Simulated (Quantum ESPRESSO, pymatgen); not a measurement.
**PbO (Litharge): relaxed cells against the measured structure**

The experiment: a structure determination of PbO (Litharge) (doi:10.1016/0022-4596(85)90197-5, 1985; from the Crystallography Open Database) gives coordinates of symmetry P4/nmm and, in the standard setting, a = 3.9744 Å, c = 5.0220 Å, at 295 K. Of 3 other database entries left by a screen for date, conditions and known doubts (one for each paper, copies merged, outliers from papers on other subjects dropped), 2 agree within 0.3 % on the edges; their volumes differ by -1.0 to +0.1 %. The database also has entries of this formula in Pbcm, which weren't examined. The runs start from another database entry of the same phase, not among these (a = 3.9777 Å, c = 5.0259 Å). The calculations give a static lattice, without the thermal and zero-point expansion that the measured cell holds, so a cell somewhat smaller than measured can be the better one. The base settings aren't converged: a higher cutoff moves the PBE volume by +2.5 %. How near does each level of theory come, and at what cost?

Calculated with Quantum ESPRESSO 7.5; plane-wave DFT, scalar-relativistic, without spin-orbit coupling; levels PBE, PBEsol, vdW-DF-cx, rVV10, rev-vdW-DF2 and PBE-D3(BJ), program as each step says.

### Step 1. Set-up

It takes space group P4/nmm (No. 129, tetragonal). The conventional cell has a = 3.978 Å, b = 3.978 Å, c = 5.026 Å, α = 90.00°, β = 90.00°, γ = 90.00°. Nearest to Pb lie 4 O at 2.31 Å. Nearest to O lie 4 Pb at 2.31 Å. Farther neighbours and most contacts between anions are not listed.

As a file:

```cif
data_structure
_symmetry_space_group_name_H-M 'P4/nmm:1'
_symmetry_Int_Tables_number 129
_cell_length_a 3.9777
_cell_length_b 3.9777
_cell_length_c 5.0259
_cell_angle_alpha 90.000
_cell_angle_beta 90.000
_cell_angle_gamma 90.000
_cell_volume 79.52
loop_
_atom_site_label
_atom_site_type_symbol
_atom_site_symmetry_multiplicity
_atom_site_Wyckoff_symbol
_atom_site_fract_x
_atom_site_fract_y
_atom_site_fract_z
_atom_site_occupancy
Pb1 Pb 2 c 0.00000 0.50000 0.76550 1
O1 O 2 a 0.50000 0.50000 0.00000 1
```

### Step 2. PBE, the base run (Quantum ESPRESSO, GBRV 1.5 ultrasoft)

The work starts with PBE at the base settings of this series. The cutoff is 544 eV.

File pw.in:

```
&control
  calculation = 'vc-relax'
  pseudo_dir = './'
  outdir = './tmp'
  disk_io = 'none'
  tstress = .true.
  tprnfor = .true.
  forc_conv_thr = 3.89e-04
  etot_conv_thr = 1.0e-4
  nstep = 60
/
&system
  ibrav = 0
  nat = 4
  ntyp = 2
  ecutwfc = 40
  ecutrho = 240
  occupations = 'smearing'
  smearing = 'fd'
  degauss = 0.00367
/
&electrons
  conv_thr = 2.0e-08
  mixing_beta = 0.4
  electron_maxstep = 120
/
&ions
/
&cell
  press_conv_thr = 0.15
/
ATOMIC_SPECIES
  Pb 207.200 pb_pbe_v1.uspp.F.UPF
  O 15.999 o_pbe_v1.2.uspp.F.UPF
CELL_PARAMETERS angstrom
  3.97768778 0.00000000 0.00000000
  0.00000000 3.97768778 0.00000000
  0.00000000 0.00000000 5.02590000
ATOMIC_POSITIONS crystal
  Pb 0.00000000 0.50000000 0.76550000
  Pb 0.50000000 0.00000000 0.23450000
  O 0.50000000 0.50000000 0.00000000
  O 0.00000000 0.00000000 0.00000000
K_POINTS automatic
  7 7 6 0 0 0
```

Command:

```sh
OMP_NUM_THREADS=1 mpirun -n 4 pw.x -nk 4 -in pw.in > pw.x.log
```

The log of the run:

```text
Program PWSCF v.7.5 starts

     This program is part of the open-source Quantum ESPRESSO suite
     for quantum simulation of materials; please cite
         "P. Giannozzi et al., J. Phys.:Condens. Matter 21 395502 (2009);
         "P. Giannozzi et al., J. Phys.:Condens. Matter 29 465901 (2017);
         "P. Giannozzi et al., J. Chem. Phys. 152 154105 (2020);
          URL
     in publications or presentations arising from this work. More details at

     Parallel version (MPI & OpenMP), running on       4 processor cores
     Number of MPI processes:                 4
     Threads/MPI process:                     1

     MPI processes distributed on     1 nodes
     56132 MiB available memory on the printing compute node when the environment starts

     Current dimensions of program PWSCF are:
     Max number of different atomic species (ntypx) = 10
     Max number of k-points (npk) =  40000
     Max angular momentum in pseudopotentials (lmaxx) =  4
     Message from routine setup:
     using ibrav=0 with symmetry is DISCOURAGED, use correct ibrav instead

     K-points division:     npool     =       4
     Subspace diagonalization in iterative solution of the eigenvalue problem:
     a serial algorithm will be used

     G-vector sticks info
     --------------------
     sticks:   dense  smooth     PW     G-vecs:    dense   smooth      PW
     Sum        1085     717    221                33715    18371    3065

     Using Slab Decomposition

     bravais-lattice index     =            0
     lattice parameter (alat)  =       7.5167  a.u.
     unit-cell volume          =     536.6261 (a.u.)^3
     number of atoms/cell      =            4
     number of atomic types    =            2
     number of electrons       =        40.00
     number of Kohn-Sham states=           24
     kinetic-energy cutoff     =      40.0000  Ry
     charge density cutoff     =     240.0000  Ry
     scf convergence threshold =      2.0E-08
     mixing beta               =       0.4000
     number of iterations used =            8  plain     mixing
     energy convergence thresh.=      1.0E-04
     force convergence thresh. =      3.9E-04
     press convergence thresh. =      1.5E-01
     Exchange-correlation= SLA  PW   PBE  PBE
                           (   1   4   3   4   0   0   0)
     nstep                     =           60

     celldm(1)=   7.516741  celldm(2)=   0.000000  celldm(3)=   0.000000
     celldm(4)=   0.000000  celldm(5)=   0.000000  celldm(6)=   0.000000

     crystal axes: (cart. coord. in units of alat)
               a(1) = (   1.000000   0.000000   0.000000 )
               a(2) = (   0.000000   1.000000   0.000000 )
               a(3) = (   0.000000   0.000000   1.263523 )

     reciprocal axes: (cart. coord. in units 2 pi/alat)
               b(1) = (  1.000000  0.000000  0.000000 )
               b(2) = (  0.000000  1.000000  0.000000 )
               b(3) = (  0.000000  0.000000  0.791438 )

     PseudoPot. # 1 for Pb read from file:
     ./pb_pbe_v1.uspp.F.UPF
     Pseudo is Ultrasoft + core correction, Zval = 14.0
     Generated by new atomic code, or converted to UPF format
     Using radial grid of  899 points,  6 beta functions with:
                l(1) =   0
                l(2) =   0
                l(3) =   1
                l(4) =   1
                l(5) =   2
                l(6) =   2
     Q(r) pseudized with  6 coefficients,  rinner =    1.000   1.000   1.000
                                                       1.000   1.000

     PseudoPot. # 2 for O  read from file:
     ./o_pbe_v1.2.uspp.F.UPF
     Pseudo is Ultrasoft + core correction, Zval =  6.0
     Generated by new atomic code, or converted to UPF format
     Using radial grid of  737 points,  5 beta functions with:
                l(1) =   0
                l(2) =   0
                l(3) =   1
                l(4) =   1
[...]
Q(r) pseudized with  8 coefficients,  rinner =    0.900   0.900   0.900
                                                       0.900   0.900

     atomic species   valence    mass     pseudopotential
     Pb               14.00   207.20000     Pb( 1.00)
     O                 6.00    15.99900     O ( 1.00)

     16 Sym. Ops., with inversion, found ( 8 have fractional translation)

   Cartesian axes

     site n.     atom                  positions (alat units)
         1        Pb     tau(   1) = (   0.0000000   0.5000000   0.9672269  )
         2        Pb     tau(   2) = (   0.5000000   0.0000000   0.2962961  )
         3        O      tau(   3) = (   0.5000000   0.5000000   0.0000000  )
         4        O      tau(   4) = (   0.0000000   0.0000000   0.0000000  )

     number of k points=    40  Fermi-Dirac smearing, width (Ry)=  0.0037
     [... k-point list left out ...]

     Dense  grid:    33715 G-vectors     FFT dimensions: (  40,  40,  48)

     Smooth grid:    18371 G-vectors     FFT dimensions: (  32,  32,  40)

     Estimated max dynamical RAM per process >      62.63 MB

     Estimated total dynamical RAM >     225.82 MB

     Check: negative core charge=   -0.000006

     Initial potential from superposition of free atoms

     starting charge      39.9953, renormalised to      40.0000

[...]
a(3) = (   0.000000   0.000000   1.354360 )

     reciprocal axes: (cart. coord. in units 2 pi/alat)
               b(1) = (  0.980542  0.000000  0.000000 )
               b(2) = (  0.000000  0.980542  0.000000 )
               b(3) = (  0.000000  0.000000  0.738356 )

     PseudoPot. # 1 for Pb read from file:
     ./pb_pbe_v1.uspp.F.UPF
     Pseudo is Ultrasoft + core correction, Zval = 14.0
     Generated by new atomic code, or converted to UPF format
     Using radial grid of  899 points,  6 beta functions with:
[...]
Q(r) pseudized with  6 coefficients,  rinner =    1.000   1.000   1.000
                                                       1.000   1.000

     PseudoPot. # 2 for O  read from file:
     ./o_pbe_v1.2.uspp.F.UPF
     Pseudo is Ultrasoft + core correction, Zval =  6.0
     Generated by new atomic code, or converted to UPF format
     Using radial grid of  737 points,  5 beta functions with:
                l(1) =   0
                l(2) =   0
                l(3) =   1
                l(4) =   1
                l(5) =   2
     Q(r) pseudized with  8 coefficients,  rinner =    0.900   0.900   0.900
                                                       0.900   0.900

     atomic species   valence    mass     pseudopotential
     Pb               14.00   207.20000     Pb( 1.00)
     O                 6.00    15.99900     O ( 1.00)

     16 Sym. Ops., with inversion, found ( 8 have fractional translation)

   Cartesian axes

     site n.     atom                  positions (alat units)
         1        Pb     tau(   1) = (   0.0000000   0.5099221   1.0564055  )
         2        Pb     tau(   2) = (   0.5099221   0.0000000   0.2979541  )
         3        O      tau(   3) = (   0.5099221   0.5099221  -0.0000000  )
         4        O      tau(   4) = (   0.0000000   0.0000000  -0.0000000  )

     number of k points=    40  Fermi-Dirac smearing, width (Ry)=  0.0037
     [... k-point list left out ...]

     Dense  grid:    37567 G-vectors     FFT dimensions: (  40,  40,  54)

     Smooth grid:    20461 G-vectors     FFT dimensions: (  32,  32,  45)

     Estimated max dynamical RAM per process >      69.79 MB

     Estimated total dynamical RAM >     251.65 MB

     Check: negative core charge=   -0.000006

     Initial potential from superposition of free atoms

     starting charge      39.9953, renormalised to      40.0000

[...]
Starting wfcs are   26 randomized atomic wfcs

[...]
per-process dynamical memory:    58.6 Mb

     Self-consistent Calculation

[...]
c_bands:  1 eigenvalues not converged
[...]
total energy              =    -392.94797314 Ry
[...]
iteration # 17     ecut=    40.00 Ry     beta= 0.40
     Davidson diagonalization with overlap
     ethr =  9.10E-12,  avg # of iterations =  2.7

[...]
total cpu time spent up to now is      157.3 secs

     total energy              =    -392.94797314 Ry
     estimated scf accuracy    <          5.5E-09 Ry

     iteration # 18     ecut=    40.00 Ry     beta= 0.40
     Davidson diagonalization with overlap
     ethr =  9.10E-12,  avg # of iterations =  2.2

[...]
total cpu time spent up to now is      158.2 secs

     total energy              =    -392.94797314 Ry
     estimated scf accuracy    <          7.9E-09 Ry

     iteration # 19     ecut=    40.00 Ry     beta= 0.40
     Davidson diagonalization with overlap
     ethr =  9.10E-12,  avg # of iterations =  1.8

     negative rho (up, down):  3.176E-02 0.000E+00

     total cpu time spent up to now is      158.9 secs

     total energy              =    -392.94797314 Ry
     estimated scf accuracy    <          3.5E-09 Ry

     iteration # 20     ecut=    40.00 Ry     beta= 0.40
     Davidson diagonalization with overlap
     ethr =  8.74E-12,  avg # of iterations =  2.4

     negative rho (up, down):  3.176E-02 0.000E+00

     total cpu time spent up to now is      159.8 secs

     total energy              =    -392.94797314 Ry
     estimated scf accuracy    <          2.1E-10 Ry

     iteration # 21     ecut=    40.00 Ry     beta= 0.40
     Davidson diagonalization with overlap
     ethr =  5.31E-13,  avg # of iterations =  7.2

     negative rho (up, down):  3.176E-02 0.000E+00

     total cpu time spent up to now is      161.5 secs

     End of self-consistent calculation
     [... eigenvalues left out ...]
     the Fermi energy is     8.2357 ev

!    total energy              =    -392.94797314 Ry
     estimated scf accuracy    <          7.0E-11 Ry
     smearing contrib. (-TS)   =      -0.00000000 Ry
     internal energy E=F+TS    =    -392.94797314 Ry

     The total energy is F=E-TS. E is the sum of the following terms:
     one-electron contribution =    -135.42957768 Ry
     hartree contribution      =      95.49669789 Ry
     xc contribution           =    -141.40379609 Ry
     ewald contribution        =    -211.61129726 Ry

     convergence has been achieved in  21 iterations

     negative rho (up, down):  3.176E-02 0.000E+00

     Forces acting on atoms (cartesian axes, Ry/au):

     atom    1 type  1   force =     0.00000000    0.00000000    0.00002328
     atom    2 type  1   force =     0.00000000    0.00000000   -0.00002328
     atom    3 type  2   force =     0.00000000    0.00000000    0.00000000
     atom    4 type  2   force =     0.00000000    0.00000000    0.00000000

     Total force =     0.000033     Total SCF correction =     0.000056
     SCF correction compared to forces is large: reduce conv_thr to get better values

     Computing stress (Cartesian axis) and pressure

     negative rho (up, down):  3.176E-02 0.000E+00
          total   stress  (Ry/bohr**3)                   (kbar)     P=        1.92
   0.00000803   0.00000000   0.00000000            1.18        0.00        0.00
   0.00000000   0.00000803   0.00000000            0.00        1.18        0.00
   0.00000000   0.00000000   0.00002316            0.00        0.00        3.41

     Message from routine punch:
     Nothing written, as per user request (disk_io='none')

     [... timings left out ...]
=------------------------------------------------------------------------------=
   JOB DONE.
=------------------------------------------------------------------------------=
```

Wall time 2.7 min (4 MPI ranks of Arm Neoverse V1, shared host); peak memory 0.41 GiB; 11 min of CPU time.

Step by step:

| step | energy less that of the first step (eV) | largest force (eV/Å) | volume (Å³) |
| --- | --- | --- | --- |
| 1 | 0.0000 | 0.4293 | 79.52 |
| 2 | -0.0418 | 0.0080 | 81.37 |
| 3 | -0.0544 | 0.2555 | 82.96 |
| 4 | -0.0590 | 0.2739 | 83.76 |
| 5 | -0.0637 | 0.2294 | 84.51 |
| 6 | -0.0681 | 0.1304 | 85.35 |
| 7 | -0.0705 | 0.0151 | 86.04 |
| 8 | -0.0716 | 0.0369 | 86.31 |
| 9 | -0.0733 | 0.0766 | 86.61 |
| 10 | -0.0755 | 0.1074 | 87.01 |
| 11 | -0.0783 | 0.1202 | 87.57 |
| 12 | -0.0809 | 0.0875 | 88.36 |
| 13 | -0.0814 | 0.0381 | 88.63 |
| 14 | -0.0815 | 0.0056 | 88.67 |
| 15 | -0.0815 | 0.0001 | 88.65 |
| 16 | -0.0886 | 0.0006 | 88.65 |

| conventional cell, symmetrised | before | after | change |
| --- | --- | --- | --- |
| a (Å) | 3.978 | 4.057 | +2.0 % |
| b (Å) | 3.978 | 4.057 | +2.0 % |
| c (Å) | 5.026 | 5.387 | +7.2 % |
| volume (Å³/atom) | 19.88 | 22.16 | +11.5 % |

The atoms that moved most (Å, as changes of fractional coordinates times the final cell):

| atom | dx | dy | dz | length |
| --- | --- | --- | --- | --- |
| Pb1 | 0.000 | 0.000 | 0.078 | 0.078 |
| Pb2 | 0.000 | 0.000 | -0.078 | 0.078 |

Final coordinates:

```
Pb O
1.0
     4.05662    0.00000    0.00000
     0.00000    4.05662    0.00000
     0.00000    0.00000    5.38722
Pb O
2 2
Direct
  0.00000 0.50000 0.78000
  0.50000 0.00000 0.22000
  0.50000 0.50000 0.00000
  0.00000 0.00000 0.00000
```

Quantum ESPRESSO ends a cell relaxation with one calculation on a basis chosen anew, whose energy isn't comparable with those of the walk. The program keeps the symmetry of the start, so no distortion to lower symmetry was tested.

Conventional cell: a = 4.0566 Å (+2.07 %), c = 5.3872 Å (+7.27 %); volume 22.163 Å³ an atom.

PBE: volume error +11.8 %.

### Step 3. PBEsol

PBEsol was built with lattice constants of solids in mind.

Edit pw.in of step 2 so:

```diff
@@ -32,4 +32,4 @@
 ATOMIC_SPECIES
-  Pb 207.200 pb_pbe_v1.uspp.F.UPF
-  O 15.999 o_pbe_v1.2.uspp.F.UPF
+  Pb 207.200 pb_pbesol_v1.uspp.F.UPF
+  O 15.999 o_pbesol_v1.2.uspp.F.UPF
 CELL_PARAMETERS angstrom
```

The log of the run:

```text
[banner, memory and clock lines left out]
Program PWSCF v.7.5 starts

          URL

     Message from routine setup:
     using ibrav=0 with symmetry is DISCOURAGED, use correct ibrav instead

     G-vector sticks info

     bravais-lattice index     =            0
     lattice parameter (alat)  =       7.5167  a.u.
     unit-cell volume          =     536.6261 (a.u.)^3
     number of atoms/cell      =            4
[...]
Computing stress (Cartesian axis) and pressure

     negative rho (up, down):  3.176E-02 0.000E+00
          total   stress  (Ry/bohr**3)                   (kbar)     P=       -0.02
[...]
0.00000000  -0.00000063   0.00000000            0.00       -0.09        0.00
   0.00000000   0.00000000   0.00000080            0.00        0.00        0.12

     Message from routine punch:
     Nothing written, as per user request (disk_io='none')

     [... timings left out ...]
[key lines of the parts left out:]
!    total energy              =    -392.27013051 Ry
the Fermi energy is     9.1903 ev
convergence has been achieved in  13 iterations
```

Run time: 1.9 min. Hardware: 4 MPI ranks; peak memory 0.39 GiB.

Conventional cell: a = 3.9841 Å (+0.24 %), c = 5.0752 Å (+1.06 %); volume 20.140 Å³ an atom.

PBEsol: volume error +1.6 %, against +11.8 % for PBE; the edges move by 5.79 % at most.

### Step 4. vdW-DF-cx

vdW-DF-cx is a nonlocal functional that holds dispersion in the density itself; it runs on the PBE potentials.

Edit pw.in of step 3 so:

```diff
@@ -20,2 +20,3 @@
   degauss = 0.00367
+  input_dft = 'vdw-df-cx'
 /
@@ -32,4 +33,4 @@
 ATOMIC_SPECIES
-  Pb 207.200 pb_pbesol_v1.uspp.F.UPF
-  O 15.999 o_pbesol_v1.2.uspp.F.UPF
+  Pb 207.200 pb_pbe_v1.uspp.F.UPF
+  O 15.999 o_pbe_v1.2.uspp.F.UPF
 CELL_PARAMETERS angstrom
```

The log of the run:

```text
[banner, memory and clock lines left out]
Program PWSCF v.7.5 starts

          URL

     IMPORTANT: XC functional enforced from input :
     Exchange-correlation= VDW-DF-CX
                           (   1   4  27   0   1   0   0)
     Any further DFT definition will be discarded
     Please, verify this is what you really want

     Message from routine setup:
     using ibrav=0 with symmetry is DISCOURAGED, use correct ibrav instead

[...]
0.00000000   0.00000000  -0.00000006            0.00        0.00       -0.01

     Message from routine punch:
     Nothing written, as per user request (disk_io='none')

     [... timings left out ...]
Note: The following floating-point exceptions are signalling: IEEE_UNDERFLOW_FLAG
Note: The following floating-point exceptions are signalling: IEEE_UNDERFLOW_FLAG
Note: The following floating-point exceptions are signalling: IEEE_UNDERFLOW_FLAG
Note: The following floating-point exceptions are signalling: IEEE_UNDERFLOW_FLAG
[key lines of the parts left out:]
!    total energy              =    -392.06829592 Ry
the Fermi energy is     9.3954 ev
convergence has been achieved in  15 iterations
```

Wall time 3 min (4 MPI ranks); peak memory 0.51 GiB.

Conventional cell: a = 4.0033 Å (+0.73 %), c = 4.9189 Å (-2.05 %); volume 19.708 Å³ an atom.

vdW-DF-cx: volume error -0.6 %, against +11.8 % for PBE; the edges move by 8.69 % at most.

[end of part 1 of 2]

[Logs are printed without paths, hosts, clocks, repeated set-up lines and the standing remarks that a program may print on its own settings, such as how far it seeks lower states.]

[Hosts, paths, dates, database ids (printed as entryN), source tags and the programs' standing remarks are cut or masked in the printed files.]

[Quantum ESPRESSO's closing line is left out.]
